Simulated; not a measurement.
# Meshes and cutoff for the phonons of BaO (Fm-3m), part 3 of 4

How do the frequencies of BaO (Fm-3m) move with q mesh, k mesh and cutoff?

DFT LDA, scalar-relativistic, plane waves, PAW.

So far. Step 6 (Another q mesh, k-mesh 12×12×12, q mesh 6×6×6): The mean frequency is 158.1 cm⁻¹, +0.0 cm⁻¹ against the base run, whose k mesh differs too. Step 10 (Another k mesh, k-mesh 6×6×6, q mesh 2×2×2): The highest optical mode at the zone centre (no LO-TO term) is 85.1 cm⁻¹, -0.8 cm⁻¹ against the base run. The relaxed cell has a = 5.434 Å (conventional setting).

The database entry behind the starting cell differs from later determinations by our own check (about 0.7 % short), so it need not match the best structure at ambient conditions.

## (11) Another k mesh, q mesh 2×2×2

The k mesh is changed to 8×8×8 on a small fixed q mesh, to find the coarsest that serves.

input.yaml

```yaml
crystal:
  lattice:
    - [0.0, 2.7170090071, 2.7170090071]
    - [2.7170090071, 0.0, 2.7170090071]
    - [2.7170090071, 2.7170090071, 0.0]
  atoms:
    - { symbol: Ba, position: [0.0, 0.0, 0.0] }
    - { symbol: O, position: [0.5, 0.5, 0.5] }
kpoints:
  mp_grid: { grid: [8, 8, 8] }
hamiltonian:
  xc: lda
scf:
  occupations: { method: fixed }
output:
  eigenvalues: true
phonons:
  method: dfpt
  dielectric: true
  rigid_motions: translations
  qmesh: [2, 2, 2]
  temperatures: { t_max: 1000, t_step: 50 }
  qpath:
    path:
      - [[0.0, 0.0, 0.0], [0.5, 0.0, 0.5], [0.625, 0.25, 0.625]]
      - [[0.375, 0.375, 0.75], [0.0, 0.0, 0.0], [0.5, 0.5, 0.5], [0.5, 0.25, 0.75], [0.5, 0.0, 0.5]]
    npoints: 10
```

On the command line:

```console
$ dft run input.yaml --threads 4 --pin off --max-ram 7168MiB --backend cpu --events-out ev --progress --plain --runs-dir out
```

Numbers of over 12 decimals in the logs are rounded to 6 here.

The log of the run:

```text
[...]
Crystal: 2 atoms, lattice volume = 40.115 Å³
Basis set: ecut = 420 eV, 749 PW (Γ), exchange–correlation on 54×54×54 points (8 copies of the dense FFT grid, shifted against one another)
Bands: 12, of which v1, the nominal top of the filled ones, is band 8 counted from 1 (7 counted from 0)
Symmetry: 48 space group operations
k-points: 59 of 512 (irreducible under 8 space group operations, time reversal used)
[...]
optical modes at Γ + LO–TO along q̂ = [0.0000, 1.0000, 0.0000]:
      ω (cm⁻¹)  modes    IR ((D/Å)²/amu)
         85.94      2            25.2121
        404.91      1            12.6060
  optical modes at Γ + LO–TO along q̂ = [0.0000, 0.0000, 1.0000]:
      ω (cm⁻¹)  modes    IR ((D/Å)²/amu)
         85.94      2            25.2121
        404.91      1            12.6060
--- Phonons (arbitrary-q DFPT): 3 irreducible q on the 2×2×2 mesh ---
[...]
interpolated dispersion: 63 rows × 6 modes
[...]
[key lines of the parts left out:]
SCF converged after 8 iterations
Free energy (F): -6337.601580 eV
Fermi energy:    9.014997 eV
```

Run time: 14 s. Hardware: 4 threads of Arm Neoverse V1, shared host; peak memory 0.44 GiB.

The highest optical mode at the zone centre (no LO-TO term) is 85.9 cm⁻¹, +0.0 cm⁻¹ against the base run.

## (12) Another k mesh, k-mesh 12×12×12, q mesh 2×2×2

The k mesh is changed to 12×12×12 on a small fixed q mesh, to find the coarsest that serves.

input.yaml: that of step 11 with these lines changed.

```diff
@@ -9,3 +9,3 @@
 kpoints:
-  mp_grid: { grid: [8, 8, 8] }
+  mp_grid: { grid: [12, 12, 12] }
 hamiltonian:
```

The log of the run:

```text
[...]
Crystal: 2 atoms, lattice volume = 40.115 Å³
Basis set: ecut = 420 eV, 749 PW (Γ), exchange–correlation on 54×54×54 points (8 copies of the dense FFT grid, shifted against one another)
Bands: 12, of which v1, the nominal top of the filled ones, is band 8 counted from 1 (7 counted from 0)
Symmetry: 48 space group operations
k-points: 163 of 1728 (irreducible under 8 space group operations, time reversal used)
[...]
optical modes at Γ + LO–TO along q̂ = [0.0000, 1.0000, 0.0000]:
      ω (cm⁻¹)  modes    IR ((D/Å)²/amu)
         85.98      2            25.2125
        404.83      1            12.6063
  optical modes at Γ + LO–TO along q̂ = [0.0000, 0.0000, 1.0000]:
      ω (cm⁻¹)  modes    IR ((D/Å)²/amu)
         85.98      2            25.2125
        404.83      1            12.6063
--- Phonons (arbitrary-q DFPT): 3 irreducible q on the 2×2×2 mesh ---
[...]
interpolated dispersion: 63 rows × 6 modes
[...]
[key lines of the parts left out:]
SCF converged after 8 iterations
Free energy (F): -6337.601588 eV
Fermi energy:    9.014979 eV
```

The job ended after 36 s (4 threads; peak memory 0.76 GiB; 2.3 min of CPU time).

Frequencies (cm⁻¹) solved at each irreducible wavevector; negative means imaginary. Frequencies by wavevector, by row:

```
q in reciprocal lattice units  star  mode 1  mode 2  mode 3  mode 4  mode 5  mode 6
                        0 0 0     1       0       0       0      86      86      86
                     0 0 -0.5     4    61.9    61.9   162.5   221.5   221.5   389.5
                  0 -0.5 -0.5     3    72.2    72.2   118.1   118.1   131.6   155.2
```

The highest optical mode at the zone centre (no LO-TO term) is 86.0 cm⁻¹, +0.0 cm⁻¹ against the base run.

## (13) Side by side

Times are for 4 threads of Arm Neoverse V1, shared host. The runs compared:

```
no.    k-mesh  lowest mode on the q mesh (acoustic modes at Γ apart) (cm⁻¹)  highest frequency on the path or at a solved wavevector (cm⁻¹)  time  memory (GiB)
  1     6×6×6                                                         61.88                                                           404.6  12 s          0.37
  2     8×8×8                                                          61.9                                                           404.9  14 s          0.44
  3  12×12×12                                                          61.9                                                           404.8  36 s          0.76
```

The runs together. The phonon density of states by wavenumber; read off at these points; values in 1/cm⁻¹/cell:

```
wavenumber (cm⁻¹)    6×6×6    8×8×8  12×12×12
                2   1.0e-5   1.0e-5    1.0e-5
               18   4.7e-4   4.7e-4    4.7e-4
               32  0.00304  0.00302   0.00301
               42  0.00854  0.00847   0.00847
               58   0.0279   0.0278    0.0278
               72   0.0513   0.0510    0.0509
               88   0.0269   0.0269    0.0269
              102   0.0202   0.0202    0.0202
              112   0.0149   0.0149    0.0149
              128   0.0396   0.0392    0.0392
              132   0.0600   0.0603    0.0603
              142   0.0243   0.0242    0.0242
              158   0.0243   0.0240    0.0240
              168   0.0424   0.0426    0.0426
              172   0.0355   0.0358    0.0358
              182   0.0274   0.0275    0.0274
              198   0.0250   0.0251    0.0251
              212   0.0252   0.0253    0.0253
              228  0.00296  0.00296   0.00296
              238  0.00314  0.00314   0.00314
              252  0.00349  0.00349   0.00349
              268  0.00379  0.00379   0.00379
              282  0.00416  0.00416   0.00416
              298  0.00446  0.00446   0.00446
              308  0.00473  0.00473   0.00473
              322  0.00513  0.00513   0.00513
              338  0.00556  0.00556   0.00556
              352   0.0061  0.00609   0.00609
              368  0.00684  0.00683   0.00683
              378  0.00747  0.00745   0.00746
              388  0.00791  0.00787   0.00787
              392  0.00592  0.00591   0.00591
              408        0        0         0
```

The runs together, line C_V. The C_V, 6×6×6 = 8×8×8 = 12×12×12 by temperature:

```
temperature (K)  C_V, 6×6×6 = 8×8×8 = 12×12×12 (J/mol-atom/K)
              0                                             0
             50                                          8.77
            100                                          16.7
            150                                          20.3
            200                                          22.0
            250                                          23.0
            300                                          23.5
            350                                          23.9
            400                                          24.1
            450                                          24.3
            500                                          24.4
            550                                          24.5
            600                                          24.6
            650                                          24.6
            700                                          24.7
            750                                          24.7
            800                                          24.7
            850                                          24.8
            900                                          24.8
            950                                          24.8
           1000                                          24.8
```

## (14) Another cutoff, cutoff 170 eV, q mesh 2×2×2

The cutoff is set to 170 eV on a small fixed q mesh.

input.yaml: that of step 12 with these lines changed.

```diff
@@ -9,3 +9,3 @@
 kpoints:
-  mp_grid: { grid: [12, 12, 12] }
+  mp_grid: { grid: [8, 8, 8] }
 hamiltonian:
@@ -18,4 +18,2 @@
   method: dfpt
-  dielectric: true
-  rigid_motions: translations
   qmesh: [2, 2, 2]
@@ -27 +25,3 @@
     npoints: 10
+basis:
+  ecutwfc: 170
```

The log of the run:

```text
Warning: basis.ecutwfc = 170 eV is below the records' recommended 420 eV, and the density's cutoff is lower with it unless basis.ecutrho_ratio is high enough to keep the records' density cutoff: compare with a run at a higher cutoff
[...]
Crystal: 2 atoms, lattice volume = 40.115 Å³
Basis set: ecut = 170 eV, 181 PW (Γ), exchange–correlation on 36×36×36 points (8 copies of the dense FFT grid, shifted against one another)
Bands: 12, of which v1, the nominal top of the filled ones, is band 8 counted from 1 (7 counted from 0)
Symmetry: 48 space group operations
k-points: 29 of 512
[...]
SCF iter   1: F=—  HF=-6326.413918 eV  |F-HF|=—  |Δ(HF+E_count)|=         —  Δρ=1.97e-1  dr2=1.14e1  ethr=1.77e-3  ⟨swp⟩=5.2  Hψ=1865  notcnv=0  defer=35
[...]
SCF iter  11: F=-6323.430465 eV  HF=-6323.430465 eV  |F-HF|=9.09e-13  |Δ(HF+E_count)|=  9.09e-13  Δρ=3.32e-8  dr2=6.69e-13  ethr=1.00e-12  ⟨swp⟩=3.0  Hψ=1126  notcnv=0
SCF 1 converged in 11 iterations: F = -6323.430465 eV  dr2 = 6.69e-13
[...]
k-points: 59 of 512 (irreducible under 8 space group operations, time reversal used)
[...]
SCF iter   3: F=-6323.430465 eV  HF=-6323.430465 eV  |F-HF|=1.82e-12  |Δ(HF+E_count)|=  2.55e-11  Δρ=2.44e-7  dr2=1.12e-11  ethr=1.00e-12  ⟨swp⟩=1.0  Hψ=1775  notcnv=0
SCF 2 converged in 3 iterations: F = -6323.430465 eV  dr2 = 1.12e-11
[...]
SCF converged after 11 iterations
Free energy (F): -6323.430465 eV
[...]
Internal energy: -6323.430465 eV  (E = F + TS)
E sigma→0 (E₀):  -6323.430465 eV
Fermi energy:    9.307411 eV
[...]
--- Band table (eV; the first three rows and the last of 29) ---
  k-point 0: bands = [... 4 lower, -1.0019, 9.3074, 9.3074, 9.3074, 12.6699, 13.7725, 13.7725, 13.7725]
  k-point 1: bands = [... 4 lower, -1.0220, 8.3333, 8.8709, 8.8709, 13.4266, 13.5942, 14.0739, 14.0739]
  k-point 2: bands = [... 4 lower, -1.0777, 7.3916, 8.1809, 8.1809, 13.4806, 14.9112, 14.9112, 14.9991]
  k-point 28: bands = [... 4 lower, -1.2321, 7.3553, 8.7428, 8.7428, 13.6258, 13.6258, 15.9487, 19.4362]
[...]
ASR residual: 3.525e-5 → 0.000e0 eV/Å²; symmetrization residual: 4.065e-7 eV/Å²
  ASR residual per site (eV/Å²): 1.04e-5 3.53e-5
  Γ frequencies (cm⁻¹): -146.48 -146.48 -146.48 0.00 0.00 0.00
  Unit cell's response to a homogeneous field, on a k mesh of 8×8×8: 1 representative field direction (Σ response iterations 7)
  ε∞ (high-frequency dielectric tensor):
        4.626564    -0.000000    -0.000000
        0.000000     4.626564    -0.000000
       -0.000000     0.000000     4.626564
  ε⁰ (static dielectric tensor): not given — the deck does not say what the cell's rigid motions are, and on a molecule in a box or a wire the rigid rotations would enter the sum over the modes at Γ. For a crystal or a slab, whose only rigid motions are the translations, set phonons.rigid_motions: translations.
  Born effective charges Z* (e; rows j = field, columns β = displacement):
    site 0:
         2.92345    0.00000    0.00000
        -0.00000    2.92345    0.00000
         0.00000    0.00000    2.92345
    site 1:
        -2.92345   -0.00000   -0.00000
         0.00000   -2.92345   -0.00000
         0.00000   -0.00000   -2.92345
  Z* charge neutrality: 3.445e-5 e pre-enforcement
[...]
optical modes at Γ without the LO–TO term, one row a degenerate level:
      ω (cm⁻¹)  modes    IR ((D/Å)²/amu)
       -146.48      3            41.2801
  optical modes at Γ + LO–TO along q̂ = [1.0000, 0.0000, 0.0000]:
      ω (cm⁻¹)  modes    IR ((D/Å)²/amu)
       -146.48      2            27.5200
        369.69      1            13.7600
  optical modes at Γ + LO–TO along q̂ = [0.0000, 1.0000, 0.0000]:
      ω (cm⁻¹)  modes    IR ((D/Å)²/amu)
       -146.48      2            27.5200
        369.69      1            13.7600
  optical modes at Γ + LO–TO along q̂ = [0.0000, 0.0000, 1.0000]:
      ω (cm⁻¹)  modes    IR ((D/Å)²/amu)
       -146.48      2            27.5200
        369.69      1            13.7600
--- Phonons (arbitrary-q DFPT): 3 irreducible q on the 2×2×2 mesh ---
[...]
interpolated dispersion: 63 rows × 6 modes
[...]
```

Wall time 5.7 s (4 threads); peak memory 0.31 GiB.

The run finished; it serves as a test, and its numbers are not taken as the result.

## (15) Another cutoff, cutoff 230 eV, q mesh 2×2×2

The cutoff is set to 230 eV on a small fixed q mesh.

input.yaml: that of step 14 with these lines changed.

```diff
@@ -26,2 +26,2 @@
 basis:
-  ecutwfc: 170
+  ecutwfc: 230
```

The log of the run:

```text
[...]
Crystal: 2 atoms, lattice volume = 40.115 Å³
Basis set: ecut = 230 eV, 331 PW (Γ), exchange–correlation on 40×40×40 points (8 copies of the dense FFT grid, shifted against one another)
Bands: 12, of which v1, the nominal top of the filled ones, is band 8 counted from 1 (7 counted from 0)
Symmetry: 48 space group operations
k-points: 29 of 512
[...]
SCF iter   1: F=—  HF=-6334.454018 eV  |F-HF|=—  |Δ(HF+E_count)|=         —  Δρ=7.55e-2  dr2=1.41e0  ethr=1.77e-3  ⟨swp⟩=5.2  Hψ=1930  notcnv=0  defer=46
[...]
SCF iter  10: F=-6334.100792 eV  HF=-6334.100792 eV  |F-HF|=9.09e-13  |Δ(HF+E_count)|=  9.09e-12  Δρ=2.31e-8  dr2=2.79e-13  ethr=1.00e-12  ⟨swp⟩=6.4  Hψ=1853  notcnv=0
SCF 1 converged in 10 iterations: F = -6334.100792 eV  dr2 = 2.79e-13
[...]
k-points: 59 of 512 (irreducible under 8 space group operations, time reversal used)
[...]
SCF iter   3: F=-6334.100792 eV  HF=-6334.100792 eV  |F-HF|=1.18e-11  |Δ(HF+E_count)|=  3.00e-11  Δρ=1.64e-7  dr2=1.25e-11  ethr=1.00e-12  ⟨swp⟩=1.0  Hψ=1756  notcnv=0
SCF 2 converged in 3 iterations: F = -6334.100792 eV  dr2 = 1.25e-11
[...]
SCF converged after 10 iterations
Free energy (F): -6334.100792 eV
[...]
Internal energy: -6334.100792 eV  (E = F + TS)
E sigma→0 (E₀):  -6334.100792 eV
Fermi energy:    9.011489 eV
[...]
--- Band table (eV; the first three rows and the last of 29) ---
  k-point 0: bands = [... 4 lower, -1.0762, 8.2654, 8.2654, 8.2654, 12.5425, 13.6785, 13.6785, 13.6785]
  k-point 1: bands = [... 4 lower, -1.0925, 8.0749, 8.1291, 8.1291, 13.1944, 13.4719, 13.9682, 13.9682]
  k-point 2: bands = [... 4 lower, -1.1381, 7.4785, 7.7984, 7.7984, 13.2960, 14.7686, 14.7686, 14.8978]
  k-point 28: bands = [... 4 lower, -1.1724, 7.4951, 8.8399, 8.8399, 13.4771, 13.4771, 16.0981, 19.0742]
[...]
ASR residual: 2.870e-5 → 0.000e0 eV/Å²; symmetrization residual: 5.253e-7 eV/Å²
  ASR residual per site (eV/Å²): 1.31e-6 2.87e-5
  Γ frequencies (cm⁻¹): -77.97 -77.97 -77.97 0.00 0.00 0.00
[...]
ε∞ (high-frequency dielectric tensor):
        4.307043    -0.000000     0.000000
        0.000000     4.307043    -0.000000
        0.000000     0.000000     4.307043
[...]
Born effective charges Z* (e; rows j = field, columns β = displacement):
    site 0:
         2.73421    0.00000    0.00000
         0.00000    2.73421    0.00000
         0.00000   -0.00000    2.73421
    site 1:
        -2.73421   -0.00000   -0.00000
        -0.00000   -2.73421   -0.00000
         0.00000    0.00000   -2.73421
  Z* charge neutrality: 1.996e-5 e pre-enforcement
[...]
optical modes at Γ without the LO–TO term, one row a degenerate level:
      ω (cm⁻¹)  modes    IR ((D/Å)²/amu)
        -77.97      3            36.1090
  optical modes at Γ + LO–TO along q̂ = [1.0000, 0.0000, 0.0000]:
      ω (cm⁻¹)  modes    IR ((D/Å)²/amu)
        -77.97      2            24.0727
        377.50      1            12.0363
  optical modes at Γ + LO–TO along q̂ = [0.0000, 1.0000, 0.0000]:
      ω (cm⁻¹)  modes    IR ((D/Å)²/amu)
        -77.97      2            24.0727
        377.50      1            12.0363
  optical modes at Γ + LO–TO along q̂ = [0.0000, 0.0000, 1.0000]:
      ω (cm⁻¹)  modes    IR ((D/Å)²/amu)
        -77.97      2            24.0727
        377.50      1            12.0363
--- Phonons (arbitrary-q DFPT): 3 irreducible q on the 2×2×2 mesh ---
[...]
interpolated dispersion: 63 rows × 6 modes
[...]
```

Elapsed: 7.1 s, on 4 threads; peak memory 0.27 GiB.

The run finished; it serves as a test, and its numbers are not taken as the result.

[end of part 3 of 4]

[Logs are printed without paths, hosts, clocks, repeated set-up lines and the standing remarks that a program may print on its own settings, such as how far it seeks lower states.]

[Hosts, paths, dates, database ids (printed as entryN), source tags and the programs' standing remarks are cut or masked in the printed files.]
